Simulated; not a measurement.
# Charge state 0 of vanadium_Si in SiC (P6_3mc)

One charge state (0) of a substitutional impurity in SiC (P6_3mc), run in a cell of 108 host atoms with 1 Si taken out and 1 V put in.

Program: an electronic-structure code. Level of theory: plane-wave PAW DFT, r2SCAN; relaxation and single points of a defect supercell. Results are calculated unless marked as measured.

**1. Starting point**

The cell holds 108 atoms: 53 Si, 54 C and 1 V. Its edges and angles: a = 9.236 Å, b = 9.236 Å, c = 15.108 Å, α = 90.0°, β = 90.0°, γ = 120.0°. It derives from SiC (space group P6_3mc). Nearest the centre at fractional (0.667, 0.667, 0.500): V101 at 0.00 Å, C71 at 1.89 Å, C107 at 1.89 Å, C59 at 1.89 Å, C104 at 1.89 Å, Si77 at 3.08 Å, Si53 at 3.08 Å, Si5 at 3.08 Å.

Known beforehand: the electronic dielectric constant, (7.09, 7.09, 7.35), and the static one, (10.43, 10.43, 10.95), computed on the host (DFPT, PBEsol, on the r2SCAN cell), and a cell off the functional's own equilibrium shifts the ionic part.

The cell's shortest repeat is 9.2 Å.

Spin is on, and the cell's moment is fixed at 1 μB.

**2. Relaxation, r2SCAN**

Random displacements of about 0.05 Å break the site symmetry at the start, so that the relaxation can reach a distorted minimum if there is one. Forces are taken at one point at (¼, ¼, ¼). The electron count is odd, so at least one spin is unpaired; this run locks the moment at 1 μB.

File q0_M1.relax/input.yaml:

```yaml
crystal:
  lattice:
    - [9.23599493, 0.0, 0.0]
    - [-4.61799746, 7.99860624, 0.0]
    - [0.0, 0.0, 15.1078644]
  atoms:
    - { symbol: Si, position: [0.11111111, 0.22222222, 0.8329854] }
    - { symbol: Si, position: [0.22222222, 0.11111111, 0.3329854] }
[... 2 atom lines left out ...]
    - { symbol: Si, position: [0.0, 0.0, 0.49972248] }
[... 2 atom lines left out ...]
    - { symbol: C, position: [0.0, 0.0, 0.37436694] }
[... 2 atom lines left out ...]
    - { symbol: C, position: [0.22222222, 0.11111111, 0.54152848] }
[... 2 atom lines left out ...]
    - { symbol: Si, position: [0.22222222, 0.44444444, 0.3329854] }
    - { symbol: Si, position: [0.22222222, 0.44444444, 0.66650102] }
[... 7 atom lines left out ...]
    - { symbol: C, position: [0.22222222, 0.44444444, 0.54152848] }
[... 5 atom lines left out ...]
    - { symbol: Si, position: [0.0, 0.66666667, 0.49972248] }
[... 2 atom lines left out ...]
    - { symbol: C, position: [0.0, 0.66666667, 0.37436694] }
    - { symbol: C, position: [0.11111111, 0.88888889, 0.70799668] }
[... 1 atom line left out ...]
    - { symbol: C, position: [0.22222222, 0.77777778, 0.54152848] }
[... 5 atom lines left out ...]
    - { symbol: Si, position: [0.33333333, 0.0, 0.49972248] }
[... 3 atom lines left out ...]
    - { symbol: C, position: [0.44444444, 0.22222222, 0.70799668] }
[... 1 atom line left out ...]
    - { symbol: C, position: [0.55555556, 0.11111111, 0.54152848] }
[... 2 atom lines left out ...]
    - { symbol: Si, position: [0.55555556, 0.44444444, 0.3329854] }
    - { symbol: Si, position: [0.55555556, 0.44444444, 0.66650102] }
[... 1 atom line left out ...]
    - { symbol: Si, position: [0.33333333, 0.33333333, 0.49972248] }
[... 2 atom lines left out ...]
    - { symbol: C, position: [0.33333333, 0.33333333, 0.37436694] }
    - { symbol: C, position: [0.44444444, 0.55555556, 0.70799668] }
    - { symbol: C, position: [0.55555556, 0.44444444, 0.20799668] }
    - { symbol: C, position: [0.55555556, 0.44444444, 0.54152848] }
[... 2 atom lines left out ...]
    - { symbol: Si, position: [0.55555556, 0.77777778, 0.3329854] }
    - { symbol: Si, position: [0.55555556, 0.77777778, 0.66650102] }
[... 1 atom line left out ...]
    - { symbol: Si, position: [0.33333333, 0.66666667, 0.49972248] }
[... 2 atom lines left out ...]
    - { symbol: C, position: [0.33333333, 0.66666667, 0.37436694] }
    - { symbol: C, position: [0.44444444, 0.88888889, 0.70799668] }
    - { symbol: C, position: [0.55555556, 0.77777778, 0.20799668] }
    - { symbol: C, position: [0.55555556, 0.77777778, 0.54152848] }
[... 2 atom lines left out ...]
    - { symbol: Si, position: [0.88888889, 0.11111111, 0.3329854] }
    - { symbol: Si, position: [0.88888889, 0.11111111, 0.66650102] }
[... 1 atom line left out ...]
    - { symbol: Si, position: [0.66666667, 0.0, 0.49972248] }
[... 2 atom lines left out ...]
    - { symbol: C, position: [0.66666667, 0.0, 0.37436694] }
[... 2 atom lines left out ...]
    - { symbol: C, position: [0.88888889, 0.11111111, 0.54152848] }
[... 2 atom lines left out ...]
    - { symbol: Si, position: [0.88888889, 0.44444444, 0.3329854] }
    - { symbol: Si, position: [0.88888889, 0.44444444, 0.66650102] }
[... 1 atom line left out ...]
    - { symbol: Si, position: [0.66666667, 0.33333333, 0.49972248] }
[... 2 atom lines left out ...]
    - { symbol: C, position: [0.66666667, 0.33333333, 0.37436694] }
    - { symbol: C, position: [0.77777778, 0.55555556, 0.70799668] }
[... 1 atom line left out ...]
    - { symbol: C, position: [0.88888889, 0.44444444, 0.54152848] }
[... 2 atom lines left out ...]
    - { symbol: Si, position: [0.88888889, 0.77777778, 0.3329854] }
    - { symbol: Si, position: [0.88888889, 0.77777778, 0.66650102] }
[... 1 atom line left out ...]
    - { symbol: V, position: [0.66666667, 0.66666667, 0.49972248] }
[... 2 atom lines left out ...]
    - { symbol: C, position: [0.66666667, 0.66666667, 0.37436694] }
    - { symbol: C, position: [0.77777778, 0.88888889, 0.70799668] }
    - { symbol: C, position: [0.88888889, 0.77777778, 0.20799668] }
    - { symbol: C, position: [0.88888889, 0.77777778, 0.54152848] }
    - { symbol: C, position: [0.77777778, 0.88888889, 0.04152848] }
  host:
    repeats: [3, 3, 1]
    atoms:
      - { symbol: Si, position: [0.33333333, 0.66666667, 0.8329854] }
      - { symbol: Si, position: [0.66666667, 0.33333333, 0.3329854] }
      # ... 10 more atoms of the perfect host
basis:
  ecutwfc: 500
  xc_grid: 2
hamiltonian:
  xc: r2scan
  pseudopotentials: { kind: paw, paw: { folder: soft_1 } }
kpoints:
  mp_grid: { grid: [1, 1, 1], shift: [0.25, 0.25, 0.25] }
magnetization:
  spin_polarized: true
  initial_magnetization: 1
  spin_locking: { lock_magnetization: hard }
scf:
  occupations: { method: fixed }
  max_iter: 60
output:
  forces: true
  charged_corrections:
    epsilon: [7.09, 7.09, 7.35]
    static_epsilon: [10.43, 10.43, 10.95]
    defect_position: [0.666667, 0.666667, 0.499722]
relax:
  f_tol: 0.02
  max_steps: 80
  random_displacement: { amplitude: 0.05, seed: 4591 }
checkpoint:
  write: "../q0_M1.relax.run"
  compress: false
  write_wavefunctions: true
  write_every: 100000
```

The run is started by

```sh
$ dft run input.yaml --threads 4 --pin off --max-ram 15073MiB --backend cpu --events-out ev --progress --plain --runs-dir out
```

Numbers of over 12 decimals in the logs are rounded to 6 here.

The log of the run:

```text
[... repeated set-up lines and file paths are left out, and long positions are rounded to six places ...]
Warning: This run holds its total moment fixed (magnetization.spin_locking.lock_magnetization: hard) and mixes its density by anderson or broyden (scf.mixing.algorithm, typed or taken by auto). [...]
Engine: dft, aarch64-unknown-linux-gnu
Pseudopotentials: kind: paw
Pseudopotential: Si, paw, valence charge 4, recommended cutoff 500 eV (meta_gga), soft_1/Si.paw
Pseudopotential: C, paw, valence charge 4, recommended cutoff 500 eV (meta_gga), soft_1/C.paw
Pseudopotential: V, paw, valence charge 13, recommended cutoff 500 eV (meta_gga), soft_1/V.paw
Functional definition: r2SCAN
  parameter k0 = 0.174
  parameter k1 = 0.065
  parameter a1 = 4.9479
  exchange = r2scan_x(k0 = k0, k1 = k1, a1 = a1)
  correlation = r2scan_c
Crystal: 108 atoms, lattice volume = 1116.095 Å³
Basis set: ecut = 500 eV, 28399 PW (Γ), exchange–correlation on 144×144×240 points (8 copies of the dense FFT grid, shifted against one another)
Bands: 329, of which v1, the nominal top of the filled ones, is band 221 counted from 1 (220 counted from 0)
Symmetry: 1 space group operations
k-points: 1
Non-local potential: Si, projectors of the file, l = 0: 2, l = 1: 2, l = 2: 1
Non-local potential: C, projectors of the file, l = 0: 2, l = 1: 2, l = 2: 1
Non-local potential: V, projectors of the file, l = 0: 3, l = 1: 2, l = 2: 3, l = 3: 1
PAW form: soft (Blöchl's): semilocal exchange-correlation on the pseudo side does not see the compensation charge
PAW frozen core: Si, regenerated for the run's functional (the file was generated under x = pbe(κ = 0.804, μ = 0.219515), c = pbe(β = 0.066725))
PAW frozen core: C, regenerated for the run's functional (the file was generated under x = pbe(κ = 0.804, μ = 0.219515), c = pbe(β = 0.066725))
PAW frozen core: V, regenerated for the run's functional (the file was generated under x = pbe(κ = 0.804, μ = 0.219515), c = pbe(β = 0.066725))
PAW one-centre angular grid: Si, 302 points (default); XC on 160 Gauss nodes
PAW one-centre angular grid: C, 302 points (default); XC on 219 of its mesh's 2255 points in the sphere
PAW one-centre angular grid: V, 590 points (default); XC on 160 Gauss nodes
Initial density: superposition of atomic densities (chi_scale 0.1, normalization cell, long waves kept (reshape's long-wave potential 0.39 eV rms))
Starting moments: Σ|m| = 1 μB on 108 of 108 sites
Initial wavefunctions: pseudopotential atomic-orbital guess
Functional: x = r2scan, c = r2scan; τ floored in thin density (d = 2e-4 eV/Å³)
SCF iter   1: F=—  HF=-50483.247267 eV  |F-HF|=—  |Δ(HF+E_count)|=         —  Δρ=7.32e-2 (↑7.32e-2 ↓7.18e-2)  dr2=3.01e2  dr2_τ=7.46e0  dr2_m=5.72e-1  M=1.000 μB ∫|m|=1.028 μB  β_m=1.20  ethr=3.10e-3  ⟨swp⟩=5.0  Hψ=2232  notcnv=0  defer=208
preconditioner: auto → Resta (q_TF=auto, 2.337 Å⁻¹)  ε∞=3.9  [insulator: Δε(μ)=0.116 eV  Ē_g=13.500 eV  n_scr=244 (ndim 8)  ℏωp=23.1 eV  f_vac=0.000  ε∞_Penn≈3.9]
spin=Collinear: Resta preconditioning applied to the charge; magnetization (m = ρ↑ − ρ↓) channel mixes plain (no charge-response kernel on spin).
SCF iter   2: F=—  HF=-50424.975162 eV  |F-HF|=—  |Δ(HF+E_count)|=    5.83e1  Δρ=4.25e-2 (↑4.24e-2 ↓4.25e-2)  dr2=9.84e1  dr2_τ=3.82e-1  dr2_m=6.08e-3  M=1.000 μB ∫|m|=1.119 μB  β_m=1.20  ethr=3.10e-3  ⟨swp⟩=3.0  Hψ=1133  notcnv=0  defer=211  κ⁻¹=1.0e0(r=1)
SCF iter   3: F=—  HF=-50406.794150 eV  |F-HF|=—  |Δ(HF+E_count)|=    1.82e1  Δρ=1.68e-2 (↑1.68e-2 ↓1.65e-2)  dr2=9.88e0  dr2_τ=6.43e-2  dr2_m=1.84e-2  M=1.000 μB ∫|m|=1.452 μB  β_m=1.20  ethr=3.10e-3  ⟨swp⟩=3.5  Hψ=1367  notcnv=0  defer=209  κ⁻¹=1.1e-1(r=2)
SCF iter   4: F=—  HF=-50407.381216 eV  |F-HF|=—  |Δ(HF+E_count)|=   5.87e-1  Δρ=1.12e-2 (↑1.12e-2 ↓1.11e-2)  dr2=3.17e0  dr2_τ=2.04e-2  dr2_m=3.78e-3  M=1.000 μB ∫|m|=1.345 μB  β_m=1.20  ethr=2.24e-3  ⟨swp⟩=4.0  Hψ=1195  notcnv=0  defer=206  κ⁻¹=1.0e-2(r=3)
SCF iter   5: F=—  HF=-50407.836749 eV  |F-HF|=—  |Δ(HF+E_count)|=   4.56e-1  Δρ=5.66e-3 (↑5.66e-3 ↓5.63e-3)  dr2=8.38e-1  dr2_τ=5.03e-3  dr2_m=4.75e-3  M=1.000 μB ∫|m|=1.259 μB  β_m=1.20  ethr=7.18e-4  ⟨swp⟩=2.0  Hψ=570  notcnv=0  defer=211  κ⁻¹=4.5e-3(r=4)
SCF iter   6: F=—  HF=-50407.990486 eV  |F-HF|=—  |Δ(HF+E_count)|=   1.54e-1  Δρ=9.19e-4 (↑8.84e-4 ↓9.19e-4)  dr2=2.15e-2  dr2_τ=2.10e-4  dr2_m=2.64e-4  M=1.000 μB ∫|m|=1.298 μB  β_m=1.20  ethr=1.90e-4  ⟨swp⟩=3.0  Hψ=893  notcnv=0  defer=213  κ⁻¹=1.3e-4(r=5)
SCF iter   7: F=—  HF=-50407.993038 eV  |F-HF|=—  |Δ(HF+E_count)|=   2.55e-3  Δρ=6.37e-4 (↑6.34e-4 ↓6.37e-4)  dr2=1.05e-2  dr2_τ=7.89e-5  dr2_m=1.27e-5  M=1.000 μB ∫|m|=1.274 μB  β_m=1.20  ethr=4.89e-6  ⟨swp⟩=2.5  Hψ=901  notcnv=0  defer=213  κ⁻¹=2.6e-5(r=6)
SCF iter   8: F=—  HF=-50407.995658 eV  |F-HF|=—  |Δ(HF+E_count)|=   2.62e-3  Δρ=2.19e-4 (↑2.12e-4 ↓2.19e-4)  dr2=1.29e-3  dr2_τ=1.07e-5  dr2_m=2.31e-5  M=1.000 μB ∫|m|=1.293 μB  β_m=1.20  ethr=2.38e-6  ⟨swp⟩=2.0  Hψ=901  notcnv=0  defer=213  κ⁻¹=3.1e-6(r=7)
SCF iter   9: F=—  HF=-50407.995705 eV  |F-HF|=—  |Δ(HF+E_count)|=   4.68e-5  Δρ=9.60e-5 (↑9.48e-5 ↓9.60e-5)  dr2=3.05e-4  dr2_τ=2.09e-6  dr2_m=2.75e-6  M=1.000 μB ∫|m|=1.278 μB  β_m=1.20  ethr=2.92e-7  ⟨swp⟩=2.5  Hψ=1099  notcnv=0  defer=206  κ⁻¹=1.5e-6(r=8)
SCF iter  10: F=—  HF=-50407.995828 eV  |F-HF|=—  |Δ(HF+E_count)|=   1.23e-4  Δρ=3.20e-5 (↑3.20e-5 ↓2.62e-5)  dr2=2.55e-5  dr2_τ=2.96e-7  dr2_m=1.42e-6  M=1.000 μB ∫|m|=1.275 μB  β_m=1.20  ethr=6.91e-8  ⟨swp⟩=2.0  Hψ=897  notcnv=0  defer=213  κ⁻¹=1.7e-7(r=8)
SCF iter  11: F=—  HF=-50407.995823 eV  |F-HF|=—  |Δ(HF+E_count)|=   5.18e-6  Δρ=2.24e-5 (↑2.24e-5 ↓1.83e-5)  dr2=1.10e-5  dr2_τ=9.08e-8  dr2_m=1.36e-7  M=1.000 μB ∫|m|=1.276 μB  β_m=1.20  ethr=2.27e-9  ⟨swp⟩=3.5  Hψ=1663  notcnv=0  κ⁻¹=5.8e-7(r=8)
SCF iter  12: F=-50407.995821 eV  HF=-50407.995819 eV  |F-HF|=1.68e-6  |Δ(HF+E_count)|=   3.70e-6  Δρ=1.13e-5 (↑8.84e-6 ↓1.13e-5)  dr2=2.01e-6  dr2_τ=3.15e-8  dr2_m=7.61e-8  M=1.000 μB ∫|m|=1.276 μB  ethr=2.27e-9  ⟨swp⟩=3.5  Hψ=1549  notcnv=0
SCF 1 converged in 12 iterations: F = -50407.995821 eV  dr2 = 2.01e-6
  greatest PAW one-centre occupation: 0.999 electrons in one spin orbital (limit 2), on the V atom at site 100 (counted from 0), in its partial waves of l = 1
relax step   1: F+E_penalty+E_count = -50407.99582084 eV  Δ(F+E_penalty+E_count) = +0.000e0 eV  max|allowed force component| = 2.393e0 eV/Å  Δτ_max = 0.0000 Å  (12 SCF iters, dr2 threshold 1.00e-5 eV, accepted)
[... the SCF cycles and remarks between the steps are left out from here to the last step ...]
[...]
SCF iter   4: F=—  HF=-50411.854838 eV  |F-HF|=—  |Δ(HF+E_count)|=   3.03e-4  Δρ=1.05e-4 (↑1.05e-4 ↓9.71e-5)  dr2=2.96e-4  dr2_τ=3.08e-6  dr2_m=2.71e-6  M=1.000 μB ∫|m|=1.308 μB  β_m=1.20  ethr=7.20e-7  ⟨swp⟩=2.0  Hψ=903  notcnv=0  defer=213  κ⁻¹=1.1e-2(r=3)
SCF iter   5: F=—  HF=-50411.854888 eV  |F-HF|=—  |Δ(HF+E_count)|=   5.08e-5  Δρ=6.09e-5 (↑6.09e-5 ↓5.83e-5)  dr2=9.37e-5  dr2_τ=7.78e-7  dr2_m=3.18e-7  M=1.000 μB ∫|m|=1.308 μB  β_m=1.20  ethr=6.71e-8  ⟨swp⟩=2.0  Hψ=894  notcnv=0  defer=203  κ⁻¹=3.7e-3(r=4)
SCF iter   6: F=—  HF=-50411.854445 eV  |F-HF|=—  |Δ(HF+E_count)|=   4.43e-4  Δρ=2.41e-5 (↑2.40e-5 ↓2.41e-5)  dr2=1.32e-5  dr2_τ=1.05e-7  dr2_m=5.28e-8  M=1.000 μB ∫|m|=1.308 μB  β_m=1.20  ethr=2.12e-8  ⟨swp⟩=2.0  Hψ=899  notcnv=0  defer=200  κ⁻¹=2.8e-4(r=5)
SCF iter   7: F=—  HF=-50411.854451 eV  |F-HF|=—  |Δ(HF+E_count)|=   6.17e-6  Δρ=1.14e-5 (↑1.10e-5 ↓1.14e-5)  dr2=2.88e-6  dr2_τ=2.89e-8  dr2_m=3.19e-8  M=1.000 μB ∫|m|=1.308 μB  β_m=1.20  ethr=3.00e-9  ⟨swp⟩=2.0  Hψ=894  notcnv=0  defer=200  κ⁻¹=1.6e-4(r=6)
SCF iter   8: F=—  HF=-50411.854453 eV  |F-HF|=—  |Δ(HF+E_count)|=   1.73e-6  Δρ=3.65e-6 (↑3.44e-6 ↓3.65e-6)  dr2=2.69e-7  dr2_τ=4.94e-9  dr2_m=4.26e-9  M=1.000 μB ∫|m|=1.308 μB  β_m=1.20  ethr=6.52e-10  ⟨swp⟩=2.0  Hψ=899  notcnv=0  defer=200  κ⁻¹=7.9e-6(r=7)
SCF iter   9: F=—  HF=-50411.854453 eV  |F-HF|=—  |Δ(HF+E_count)|=   1.96e-7  Δρ=2.27e-6 (↑2.27e-6 ↓1.66e-6)  dr2=7.68e-8  dr2_τ=1.50e-9  dr2_m=7.05e-9  M=1.000 μB ∫|m|=1.308 μB  β_m=1.20  ethr=2.27e-11  ⟨swp⟩=4.0  Hψ=1675  notcnv=0  κ⁻¹=2.4e-6(r=8)
SCF iter  10: F=—  HF=-50411.854453 eV  |F-HF|=—  |Δ(HF+E_count)|=   8.22e-8  Δρ=2.28e-6 (↑2.28e-6 ↓1.12e-6)  dr2=5.02e-8  dr2_τ=7.32e-10  dr2_m=4.92e-9  M=1.000 μB ∫|m|=1.308 μB  β_m=1.20  ethr=1.74e-11  ⟨swp⟩=3.5  Hψ=1549  notcnv=0  κ⁻¹=1.1e-6(r=8)
SCF iter  11: F=-50411.854453 eV  HF=-50411.854453 eV  |F-HF|=1.50e-8  |Δ(HF+E_count)|=   1.62e-8  Δρ=1.82e-6 (↑1.82e-6 ↓1.12e-6)  dr2=3.84e-8  dr2_τ=4.07e-10  dr2_m=1.72e-9  M=1.000 μB ∫|m|=1.308 μB  ethr=1.14e-11  ⟨swp⟩=3.5  Hψ=1543  notcnv=0
SCF 5 converged in 11 iterations: F = -50411.854453 eV  dr2 = 3.84e-8
relax step   5: F+E_penalty+E_count = -50411.85445314 eV  Δ(F+E_penalty+E_count) = -9.765e-3 eV  max|allowed force component| = 1.705e-2 eV/Å  Δτ_max = 0.0165 Å  (11 SCF iters, accepted)
NSCF: frozen V_eff on 1 k-points
the band table was solved once a step of the walk had ended and its energy, with any forces and stress, was formed, with the checks that follow a solve (3470 applications of the Hamiltonian). They found nothing against the state; [...]
iter 1 solved again at ethr=8.73e-12 eV; its pass at ethr=3.10e-3 eV (dr2=3.85e-8 eV) is discarded
SCF iter   1: F=—  HF=-50411.854453 eV  |F-HF|=—  |Δ(HF+E_count)|=         —  Δρ=1.82e-6 (↑1.82e-6 ↓1.12e-6)  dr2=3.84e-8  dr2_τ=4.07e-10  dr2_m=1.72e-9  M=1.000 μB ∫|m|=1.308 μB  β_m=1.20  ethr=8.73e-12  ⟨swp⟩=1.0  Hψ=1830  notcnv=0
SCF iter   2: F=-50411.854453 eV  HF=-50411.854453 eV  |F-HF|=1.46e-8  |Δ(HF+E_count)|=   6.30e-9  Δρ=1.58e-6 (↑1.58e-6 ↓1.06e-6)  dr2=2.98e-8  dr2_τ=2.93e-10  dr2_m=8.25e-10  M=1.000 μB ∫|m|=1.308 μB  ethr=8.70e-12  ⟨swp⟩=3.0  Hψ=1332  notcnv=0
SCF 6 converged in 2 iterations: F = -50411.854453 eV  dr2 = 2.98e-8
NSCF: frozen V_eff on 1 k-points
the band table was solved once a step of the walk had ended and its energy, with any forces and stress, was formed, with the checks that follow a solve (2120 applications of the Hamiltonian). They found nothing against the state; [...]
SCF converged after 2 iterations
Stability not checked: this state was not tested for a lower state beside it, because the mixer in use, unlike msr1, does not test its closes by its own steps (another_mixer; see scf.mixing.algorithm and scf.lower_state_search)
Magnetization: 1.0000 μB (221.0000 up, 220.0000 down)
Absolute magnetization: 1.3082 μB (∫|ρ↑−ρ↓|, with the PAW one-centre terms)
Spin contamination: 0.0146 ħ² per cell (⟨S²⟩ above its minimum at these occupations)
Per-site moments (μB) at R_I (Å): [(-6.234129388795844e-7, 0.776245), (8.223634114774409e-5, 0.775726), (0.000459145, 0.776626), [... 105 left out ...]
Free energy (F): -50411.854453 eV
Harris-Foulkes:  -50411.854453 eV  (|F-HF|=1.46e-8)
Internal energy: -50411.854453 eV  (E = F + TS)
E sigma→0 (E₀):  -50411.854453 eV
Fermi energy:    10.552800 (↑ 10.552800, ↓ 9.151813) eV
--- Per-component energies (eV) ---
  E_band       = 1136.257921
  E_kinetic    = 7466.075126
  E_local      = -7073.959101  (includes V_loc(G=0)·N_el)
  E_nonlocal   = 2442.020058
  E_hartree    = 2597.493177
  E_xc         = -5536.200107
  E_vxc        = -6472.490133  (∫ρ·V_xc dr)
  E_paw        = -34091.644263  (= ΣΔE_a)
  E_vpaw       = -725.140282  (= ΣTr[D̂ρ^β])
  E_aug_tail   = 0.001383  (compensation charges beyond the density's cutoff)
  E_vtau       = 304.764539  (kinetic-family band-sum trace: ∫τ·v_τ [+ j·A + Jᵃ·Aᵃ] dr)
  E_ewald      = -16209.986201
  E_core_change = -5.654524  (= ΣΔE_core)
  E_smearing   = -0.000000  (= −TS)
  E_closure    = 0.000000  (closes the sum)
  Σ components = -50411.854453   (vs F -50411.854453, Δ=0.00e0)
--- Forces (eV/Å), atoms counted from 1 ---
  atom   1  Si    -0.00279059    -0.00019725    -0.00373033
  atom   2  Si     0.00226651     0.00731686    -0.00183162
  [... 2 atoms left out ...]
  atom   5  Si    -0.00377468    -0.01151744     0.00929756
  [... 47 atoms left out ...]
  atom  53  Si     0.00860011    -0.00344068    -0.00067715
  [... 5 atoms left out ...]
  atom  59  C     -0.00177706     0.00715199     0.00487260
  [... 5 atoms left out ...]
  atom  65  Si    -0.00068175     0.00525604     0.00200193
  [... 5 atoms left out ...]
  atom  71  C     -0.00608534    -0.00499938    -0.00836993
  [... 5 atoms left out ...]
  atom  77  Si    -0.00000190    -0.00384663     0.00092830
  [... 11 atoms left out ...]
  atom  89  Si     0.00199057     0.00053231     0.00093350
  [... 11 atoms left out ...]
  atom 101  V     -0.01279359    -0.00988867    -0.00119468
  [... 2 atoms left out ...]
  atom 104  C      0.00534777     0.01573364     0.00720259
  [... 2 atoms left out ...]
  atom 107  C     -0.00001616    -0.00026626    -0.01775866
  [... 1 atom left out ...]
  max |Σ_I F_I| component: 8.00e-2 eV/Å
--- Band table (eV) ---
  k-point 0 ↑: bands = ["-56.7807", "-29.6600", "-29.5739", "-29.5109", [... 321 left out ...] "18.1356", "18.1605", "18.1844", "18.2109"]
  k-point 0 ↓: bands = ["-55.6144", "-29.1441", "-28.0655", "-27.9806", [... 321 left out ...] "18.1391", "18.1663", "18.1927", "18.2138"]
--- Relaxed structure (5 steps of the walk, 4 accepted, 0 SCFs on fresh bases) ---
  F+E_penalty+E_count = -50411.85445314 eV   max|allowed force component| = 1.705e-2 eV/Å
  atoms:
    - { symbol: Si, position: [0.111923, 0.222416, 0.832901] }
    - { symbol: Si, position: [0.221879, 0.112085, 0.332846] }
    [... 2 atoms left out ...]
    - { symbol: Si, position: [0.000603, 0.000807, 0.499935] }
    [... 47 atoms left out ...]
    - { symbol: Si, position: [0.333640, 0.333850, 0.499932] }
    [... 5 atoms left out ...]
    - { symbol: C, position: [0.554943, 0.438446, 0.543919] }
    [... 5 atoms left out ...]
    - { symbol: Si, position: [0.331537, 0.667553, 0.499349] }
    [... 5 atoms left out ...]
    - { symbol: C, position: [0.551038, 0.783651, 0.542317] }
    [... 5 atoms left out ...]
    - { symbol: Si, position: [0.666898, 0.002990, 0.499337] }
    [... 11 atoms left out ...]
    - { symbol: Si, position: [0.667450, 0.333964, 0.499495] }
    [... 11 atoms left out ...]
    - { symbol: V, position: [0.665741, 0.668922, 0.498783] }
    [... 2 atoms left out ...]
    - { symbol: C, position: [0.665205, 0.668642, 0.369035] }
    [... 2 atoms left out ...]
    - { symbol: C, position: [0.896077, 0.779619, 0.544072] }
    [... 1 atom left out ...]
```

Elapsed: 7.7 min, on 4 threads of Arm Neoverse V1, shared host; peak memory 5.4 GiB; 30 min of CPU time.

[end of part 1 of 2]

[Logs are printed without paths, hosts, clocks, repeated set-up lines and the standing remarks that a program may print on its own settings, such as how far it seeks lower states.]

[Hosts, paths, dates, database ids (printed as entryN), source tags and the programs' standing remarks are cut or masked in the printed files.]

[A defect's name tells the site on which it was built; relaxed atoms can leave that site.]

[For some hosts the program warned that the k-mesh of the response run may be too coarse for force constants and the static dielectric constant; such warnings are not shown here.]
